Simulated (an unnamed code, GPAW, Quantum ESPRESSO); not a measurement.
## Bands by layer and vacuum level of the (100) face of fcc Ca (4-atom slab)

Aim: the bands that angle-resolved photoemission would see on the (100) face of fcc Ca (4-atom slab), and the vacuum level.

Program: unnamed code, Quantum ESPRESSO 7.5 and GPAW 26.7.0. Level of theory: DFT, PBE, plane-wave PAW, default files, scalar-relativistic, in the first sound run; inputs show where later runs differ. Results are calculated unless marked as measured.

## Step 1: Starting point

The structure is cubic, space group Fm-3m (No. 225). The conventional cell has a = 5.588 Å, b = 5.588 Å, c = 5.588 Å, α = 90.00°, β = 90.00°, γ = 90.00°. Ca has 12 Ca at 3.95 Å nearest.

## Step 2: The crystal that the slab is cut from

The crystal itself, as given and without relaxation, is the reference for what the surface changes.

The input, input.yaml:

```yaml
crystal:
  lattice:
    - [0.0, 2.7942, 2.7942]
    - [2.7942, 0.0, 2.7942]
    - [2.7942, 2.7942, 0.0]
  atoms:
    - { symbol: Ca, position: [0.0, 0.0, 0.0] }
kpoints:
  mp_grid: { grid: [12, 12, 12] }
scf:
  occupations: { method: fermi_dirac, width: 0.05 }
  n_extra_bands: 12
hamiltonian:
  xc: pbe
  pseudopotentials: { kind: paw }
output:
  forces: true
  stress: true
  efg: { contact_densities: true }
  dos:
    projected: true
    de: 0.05
    e_range: [-30, 12]
    nscf_kmesh: { grid: [18, 18, 18] }
```

Started as:

```bash
dft run input.yaml --threads 4 --pin off --max-ram 12288MiB --backend cpu --events-out ev --progress --plain --runs-dir out
```

Numbers of over 12 decimals in the logs are rounded to 6 here.

Log:

```text
scf.n_extra_bands = 12 over 5 filled bands (N_el = 10.0): the run solves 17 bands
Engine: dft, aarch64-unknown-linux-gnu
Pseudopotentials: kind: paw
Pseudopotential: Ca, paw, valence charge 10, recommended cutoff 420 eV (normal), Ca.paw
Functional definition: PBE
  parameter kappa = 0.804
  parameter beta = 0.066725
  exchange = pbe_x(kappa = kappa, mu = beta*pi^2/3)
  correlation = pbe_c(beta = beta)
Crystal: 1 atoms, lattice volume = 43.632 Å³
Basis set: ecut = 420 eV, 869 PW (Γ), exchange–correlation on 54×54×54 points (8 copies of the dense FFT grid, shifted against one another)
Bands: 17, of which v1, the nominal top of the filled ones, is band 5 counted from 1 (4 counted from 0)
Symmetry: 48 space group operations
Space group: Fm-3m (ITA 225), of the structure as read, at distance tolerance 3.5e-5 Å
k-points: 72 of 1728
Non-local potential: Ca, projectors of the file, l = 0: 3, l = 1: 2, l = 2: 2
PAW form: soft (Blöchl's): semilocal exchange-correlation on the pseudo side does not see the compensation charge
PAW one-centre angular grid: Ca, 110 points (default); XC on 64 Gauss nodes
Initial density: superposition of atomic densities (neutral atoms: chi_scale 0, normalization atom), corrected by the library's trained network
Initial wavefunctions: pseudopotential atomic-orbital guess
Functional: x = pbe(κ = 0.804, μ = 0.219515), c = pbe(β = 0.066725)
SCF iter   1: F=—  HF=-1816.861948 eV  |F-HF|=—  |Δ(HF+E_count)|=         —  Δρ=7.78e-4  dr2=3.38e-4  ethr=1.77e-3  ⟨swp⟩=6.6  Hψ=8446  notcnv=0  defer=96
preconditioner: auto → none  [metal: Δε(μ)=0.023 eV  Ē_g=8.618 eV  σ=0.050 eV  W_gap=0.12  n_scr=8 (ndim 8)  ℏωp=8.0 eV  f_vac=0.000  D(μ)=1.53/eV (n_scr^D=14)  sad-step TF]
SCF iter   2: F=—  HF=-1816.861954 eV  |F-HF|=—  |Δ(HF+E_count)|=   6.23e-6  Δρ=4.61e-4  dr2=1.13e-4  ethr=3.38e-6  ⟨swp⟩=2.1  Hψ=2095  notcnv=0  defer=186
SCF iter   3: F=—  HF=-1816.862010 eV  |F-HF|=—  |Δ(HF+E_count)|=   5.59e-5  Δρ=1.67e-4  dr2=1.78e-5  ethr=1.13e-6  ⟨swp⟩=1.3  Hψ=927  notcnv=0  defer=186
SCF iter   4: F=—  HF=-1816.862003 eV  |F-HF|=—  |Δ(HF+E_count)|=   6.45e-6  Δρ=5.52e-5  dr2=1.49e-6  ethr=1.78e-7  ⟨swp⟩=2.3  Hψ=1265  notcnv=0  defer=186
iter 5 did not close the SCF: its close was put off for the readings that it lacked (scf_convergence_deferred on its scf_iter line)
SCF iter   5: F=-1816.862003 eV  HF=-1816.862003 eV  |F-HF|=3.13e-8  |Δ(HF+E_count)|=   2.94e-7  Δρ=8.44e-6  dr2=4.28e-8  ethr=1.49e-8  ⟨swp⟩=2.0  Hψ=1257  notcnv=0  defer=186
SCF iter   6: F=-1816.862003 eV  HF=-1816.862003 eV  |F-HF|=2.95e-9  |Δ(HF+E_count)|=   1.38e-8  Δρ=2.41e-6  dr2=3.26e-9  ethr=4.28e-10  ⟨swp⟩=6.3  Hψ=5739  notcnv=0
SCF 1 converged in 6 iterations: F = -1816.862003 eV  dr2 = 3.26e-9
  greatest PAW one-centre occupation: 0.996 electrons in one spin orbital (limit 2), on the Ca atom at site 0 (counted from 0), in its partial waves of l = 0
NSCF: frozen V_eff on 195 k-points
SCF converged after 6 iterations
Free energy (F): -1816.862003 eV
Harris-Foulkes:  -1816.862003 eV  (|F-HF|=2.95e-9)
Internal energy: -1816.849813 eV  (E = F + TS)
E sigma→0 (E₀):  -1816.855908 eV
Entropy (-TS):   -0.012190 eV (-12.190 meV/atom)
Fermi energy:    4.714196 eV
--- Per-component energies (eV) ---
  E_band       = -178.141084
  E_kinetic    = 275.169988
  E_local      = -858.645513  (includes V_loc(G=0)·N_el)
  E_nonlocal   = 63.605080
  E_hartree    = 287.680395
  E_xc         = -135.746169
  E_vxc        = -169.184451  (∫ρ·V_xc dr)
  E_paw        = -858.222259  (= ΣΔE_a)
  E_vpaw       = -64.445069  (= ΣTr[D̂ρ^β])
  E_aug_tail   = -0.000006  (compensation charges beyond the density's cutoff)
  E_ewald      = -590.691329
  E_smearing   = -0.012190  (= −TS)
  E_closure    = 0.000000  (closes the sum)
  Σ components = -1816.862003   (vs F -1816.862003, Δ=0.00e0)
--- Forces (eV/Å), atoms counted from 1 ---
  atom   1  Ca     0.00000000     0.00000000    -0.00000000
  max |Σ_I F_I| component: 7.40e-32 eV/Å
--- Stress (GPa, compression-positive) ---
       -0.547321      -0.000000       0.000000
        0.000000      -0.547321      -0.000000
        0.000000      -0.000000      -0.547321
  P = ⅓ Tr σ = -0.5473 GPa (-5.473 kbar)
--- PAW observables at the nuclei: V_zz in 10²¹ V/m², potentials from the cell's mean, atoms counted from 1 ---
  atom   1  Ca V_zz =    +0.000000   η = 0.0000   by run symmetry: forbidden
            electrostatic potential = -2209.250102 V   contact ρ = 41260.718142 e/Å³
--- Band table (eV; the first three rows and the last of 72) ---
  k-point 0: bands = [... 1 lower, -18.3114, -18.3114, -18.3114, 0.7526, 7.0044, 7.0044, 7.0044, 8.0304, ... 8 higher]
  k-point 1: bands = [... 1 lower, -18.3196, -18.3125, -18.3125, 0.8679, 6.8813, 7.0474, 7.0474, 7.9935, ... 8 higher]
  k-point 2: bands = [... 1 lower, -18.3421, -18.3156, -18.3156, 1.2064, 6.5573, 7.1320, 7.1320, 7.9453, ... 8 higher]
  k-point 71: bands = [... 1 lower, -18.3911, -18.3911, -18.3571, 4.9335, 5.3944, 5.3944, 7.1960, 8.8630, ... 8 higher]
```

Elapsed: 2 s, on 4 threads of Arm Neoverse V1, shared host; peak memory 0.32 GiB; 6.7 s of CPU time.

Numbers from this step:

```yaml
free_energy: -1816.8620 eV
energy_at_zero_smearing: -1816.8559 eV
smearing_term_ts: 0.01219 eV
fermi_energy: 4.714 eV
symmetry_operations: 48
pressure: -0.5473 GPa
zero_of_energy: Fermi level
share_of_occupied_states_in_no_projected_shell: 0.0633 of the occupied states in the window
dos_at_the_fermi_level: 1.498 states/eV/cell
```

Recipe: projected DOS times atomic cross section and asymmetry factor (unpolarised light, 54.7° from the beam), occupied states only, Fermi edge at 300 K, a Lorentzian width of 0.1 eV growing by 0 eV per eV of binding energy, and a resolution of 0.15 eV. Curves are cut 10 eV under the photon energy, above any shell that the free atom's threshold puts out of reach, or at the lower edge of the window: 11.2 eV at 21.2 eV, 24.6 eV at 60 eV, 24.6 eV at 1486.7 eV, 24.6 eV at 2984.3 eV and 24.6 eV at 8047.8 eV. Matrix elements of the solid and inelastic losses aren't modelled, nor non-dipole terms, which matter above 3 keV.

Share of each shell in the spectrum's area (%), by photon energy:

| shell | 21.2 eV | 60 eV | 1486.7 eV | 2984.3 eV | 8047.8 eV |
| --- | --- | --- | --- | --- | --- |
| Ca 4s | 7.0 | 3.6 | 3.5 | 6.0 | 13.3 |
| Ca 3p | 0.0 | 70.3 | 96.3 | 93.9 | 86.7 |
| Ca 3d* | 93.0 | 26.1 | 0.2 | 0.1 | 0.0 |

Cross sections used, in Mb an electron:

| shell | 21.2 eV | 60 eV | 1486.7 eV | 2984.3 eV | 8047.8 eV |
| --- | --- | --- | --- | --- | --- |
| Ca 4s | 0.084 | 0.036 | 1.7e-4 | 3.6e-5 | 3.2e-6 |
| Ca 3p | - | 0.17 | 0.0011 | 1.4e-4 | 5.2e-6 |
| Ca 3d* | 3.3 | 0.77 | 3.2e-5 | 1.8e-6 | 2.4e-8 |

At the Fermi level the DOS is 1.50 states/eV a cell.

## Step 3: Relaxing the atoms

System of this step: Ca. The cell holds 4 atoms: 4 Ca. Its edges and angles: a = 3.952 Å, b = 5.588 Å, c = 24.383 Å, α = 90.0°, β = 90.0°, γ = 135.0°. It derives from Ca. How the cell was made: stoichiometric; both faces alike. Regions: L1, 1 atom (1 Ca); L2, 1 atom (1 Ca); L3, 1 atom (1 Ca); rest, 1 atom (1 Ca). Vacuum lies along c.

The cut or typed positions aren't at rest, and spectra shift with geometry, so the relaxation comes first. 2 atoms are held to stand for the bulk.

The input, input.yaml:

```yaml
crystal:
  lattice:
    - [3.951595536, 0.0, 0.0]
    - [-3.951595536, 3.951595536, 0.0]
    - [0.0, 0.0, 24.3826]
  atoms:
    - { symbol: Ca, position: [1.0, 1.0, 0.671897173] }
    - { symbol: Ca, position: [1.0, 0.5, 0.557299058] }
    - { symbol: Ca, position: [1.0, 1.0, 0.442700942] }
    - { symbol: Ca, position: [1.0, 0.5, 0.328102827] }
kpoints:
  mp_grid: { grid: [10, 10, 1] }
scf:
  occupations: { method: fermi_dirac, width: 0.05 }
  n_extra_bands: 8
hamiltonian:
  xc: pbe
  pseudopotentials: { kind: paw }
output:
  forces: true
  write_potential: true
  volumetric_format: []
relax:
  f_tol: 0.03
  max_steps: 45
  constraints: [{ sites: [1, 2] }]
```

Log:

```text
[...]
Crystal: 4 atoms, lattice volume = 380.737 Å³
Basis set: ecut = 420 eV, 7465 PW (Γ), exchange–correlation on 54×80×360 points (8 copies of the dense FFT grid, shifted against one another)
Bands: 28, of which v1, the nominal top of the filled ones, is band 20 counted from 1 (19 counted from 0)
Symmetry: 16 space group operations
[...]
k-points: 21 of 100
[...]
SCF iter   1: F=—  HF=-7266.567013 eV  |F-HF|=—  |Δ(HF+E_count)|=         —  Δρ=1.93e-3  dr2=3.44e-1  ethr=1.77e-3  ⟨swp⟩=12.5  Hψ=3778  notcnv=0
[...]
SCF iter   6: F=-7266.549455 eV  HF=-7266.549455 eV  |F-HF|=3.39e-7  |Δ(HF+E_count)|=   6.36e-7  Δρ=1.32e-5  dr2=1.01e-6  ethr=5.63e-8  ⟨swp⟩=11.6  Hψ=4484  notcnv=0
SCF 1 converged in 6 iterations: F = -7266.549455 eV  dr2 = 1.01e-6
  Residual-converged pass: ⟨swp⟩=1.1  Hψ=675  notcnv=0  max |occ|·‖R‖ = 7.1e-9 eV (tolerance 1.0e-8 eV)  dr2=1.01e-6  dr2_onsite=6.85e-8  max |Δocc| = 3.0e-10
[...]
relax step   1: F+E_penalty+E_count = -7266.54945492 eV  Δ(F+E_penalty+E_count) = +0.000e0 eV  max|allowed force component| = 1.376e-1 eV/Å  Δτ_max = 0.0000 Å  (6 SCF iters, dr2 threshold 2.25e-5 eV, accepted)
[...]
iter 1 solved again at ethr=1.00e-4 eV; its pass at ethr=3.10e-3 eV (dr2=4.00e-2 eV) is discarded
[...]
SCF iter   6: F=-7266.563295 eV  HF=-7266.563295 eV  |F-HF|=4.42e-8  |Δ(HF+E_count)|=   4.52e-7  Δρ=5.98e-6  dr2=2.82e-7  ethr=2.96e-9  ⟨swp⟩=10.5  Hψ=3795  notcnv=0
SCF 2 converged in 6 iterations: F = -7266.563295 eV  dr2 = 2.82e-7
relax step   2: F+E_penalty+E_count = -7266.56329461 eV  Δ(F+E_penalty+E_count) = -1.384e-2 eV  max|allowed force component| = 7.648e-2 eV/Å  Δτ_max = 0.0644 Å  (6 SCF iters, dr2 threshold 1.18e-6 eV, accepted)
SCF iter   1: F=—  HF=-7266.570779 eV  |F-HF|=—  |Δ(HF+E_count)|=         —  Δρ=1.14e-3  dr2=6.14e-2  ethr=1.17e-3  ⟨swp⟩=4.7  Hψ=1854  notcnv=0
[...]
SCF iter   7: F=-7266.568853 eV  HF=-7266.568853 eV  |F-HF|=2.73e-9  |Δ(HF+E_count)|=   3.93e-8  Δρ=2.41e-6  dr2=6.16e-8  ethr=2.50e-10  ⟨swp⟩=10.0  Hψ=3668  notcnv=0
SCF 3 converged in 7 iterations: F = -7266.568853 eV  dr2 = 6.16e-8
relax step   3: F+E_penalty+E_count = -7266.56885252 eV  Δ(F+E_penalty+E_count) = -5.558e-3 eV  max|allowed force component| = 9.018e-3 eV/Å  Δτ_max = 0.0804 Å  (7 SCF iters, accepted)
NSCF: frozen V_eff on 21 k-points
the band table was solved once a step of the walk had ended and its energy, with any forces and stress, was formed, with the checks that follow a solve (3577 applications of the Hamiltonian). They found nothing against the state; the energy, forces and stress were not computed again (output.eigenvalues in the input reference)
WARN: The output density's exchange-correlation potential varies sharply where the density is thin. Do not read a vacuum level from v_tot or v_xc, or from such a field of the output density. On a cell that repeats whose density bears no net charge and no dipole along the vacuum's axis use v_es (v_loc + v_h of the components); under efield.dipole_correction with no amplitude use v_es + v_field, which holds any externa [...]
SCF converged after 7 iterations
Free energy (F): -7266.568853 eV
[...]
Internal energy: -7266.522868 eV  (E = F + TS)
E sigma→0 (E₀):  -7266.545860 eV
Entropy (-TS):   -0.045984 eV (-11.496 meV/atom)
Fermi energy:    0.778394 eV
[...]
--- Forces (eV/Å), atoms counted from 1 ---
  atom   1  Ca     0.00000000     0.00000000     0.00901815
  atom   2  Ca     0.00000000     0.00000000    -0.07130925
  atom   3  Ca     0.00000000     0.00000000     0.07130925
  atom   4  Ca     0.00000000     0.00000000    -0.00901815
  max |Σ_I F_I| component: 3.47e-18 eV/Å
--- Band table (eV; the first three rows and the last of 21) ---
  k-point 0: bands = [... 16 lower, -3.0134, -2.3811, -1.3048, -0.2227, 1.2333, 1.3485, 1.3494, 1.5694, ... 4 higher]
  k-point 1: bands = [... 16 lower, -2.9039, -2.2759, -1.2063, -0.1308, 1.2752, 1.3334, 1.4088, 1.5593, ... 4 higher]
  k-point 2: bands = [... 16 lower, -2.5825, -1.9690, -0.9229, 0.1308, 1.2082, 1.3781, 1.4561, 1.5711, ... 4 higher]
  k-point 20: bands = [... 16 lower, 0.4683, 0.4683, 0.8397, 0.8397, 1.2894, 1.2894, 1.2929, 1.2929, ... 4 higher]
--- Relaxed structure (3 steps of the walk, 3 accepted, 0 SCFs on fresh bases) ---
  F+E_penalty+E_count = -7266.56885252 eV   max|allowed force component| = 9.018e-3 eV/Å
  atoms:
    - { symbol: Ca, position: [1.0, 1.0, 0.665958] }
    - { symbol: Ca, position: [1.0, 0.5, 0.557299058] }
    - { symbol: Ca, position: [1.0, 1.0, 0.442701] }
    - { symbol: Ca, position: [1.0, 0.5, 0.334042] }
```

Wall time 9.1 s (4 threads); peak memory 0.76 GiB; 35 s of CPU time.

The steps of the relaxation:

| step | energy less that of the first step (eV) | largest force component (eV/Å) |
| --- | --- | --- |
| 1 | 0.0000 | 0.1376 |
| 2 | -0.0138 | 0.0765 |
| 3 | -0.0194 | 0.0090 |

The run keeps the 16 symmetry operations that it works with, so distortions that break them were not tested.

The atoms that moved most (Å):

| atom | dx | dy | dz | length |
| --- | --- | --- | --- | --- |
| Ca1 | 0.000 | 0.000 | -0.145 | 0.145 |
| Ca4 | 0.000 | 0.000 | 0.145 | 0.145 |

Final coordinates:

```xyz
4
Lattice="3.9516 0.0000 0.0000 -3.9516 3.9516 0.0000 0.0000 0.0000 24.3826" Properties=species:S:1:pos:R:3
Ca    0.0000    3.9516   16.2378
Ca    1.9758    1.9758   13.5884
Ca    0.0000    3.9516   10.7942
Ca    1.9758    1.9758    8.1448
```

This step gave:

```yaml
free_energy: -7266.5689 eV
energy_at_zero_smearing: -7266.5459 eV
smearing_term_ts: 0.04598 eV
fermi_energy: 0.7784 eV
symmetry_operations: 16
work_function_upper_face: 2.756 eV
work_function_lower_face: 2.756 eV
```

The relaxation ends 4.8 meV an atom lower, with a largest force component of 0.0090 eV/Å on the free atoms.

[end of part 1 of 6]

[Logs are printed without paths, hosts, clocks, repeated set-up lines and the standing remarks that a program may print on its own settings, such as how far it seeks lower states.]

[Hosts, paths, dates, database ids (printed as entryN), source tags and the programs' standing remarks are cut or masked in the printed files.]

[Maps of the electrostatic potential energy from the unnamed code leave out the sawtooth potential of an applied field or a dipole correction, so their vacuum need not be flat; work functions include it.]
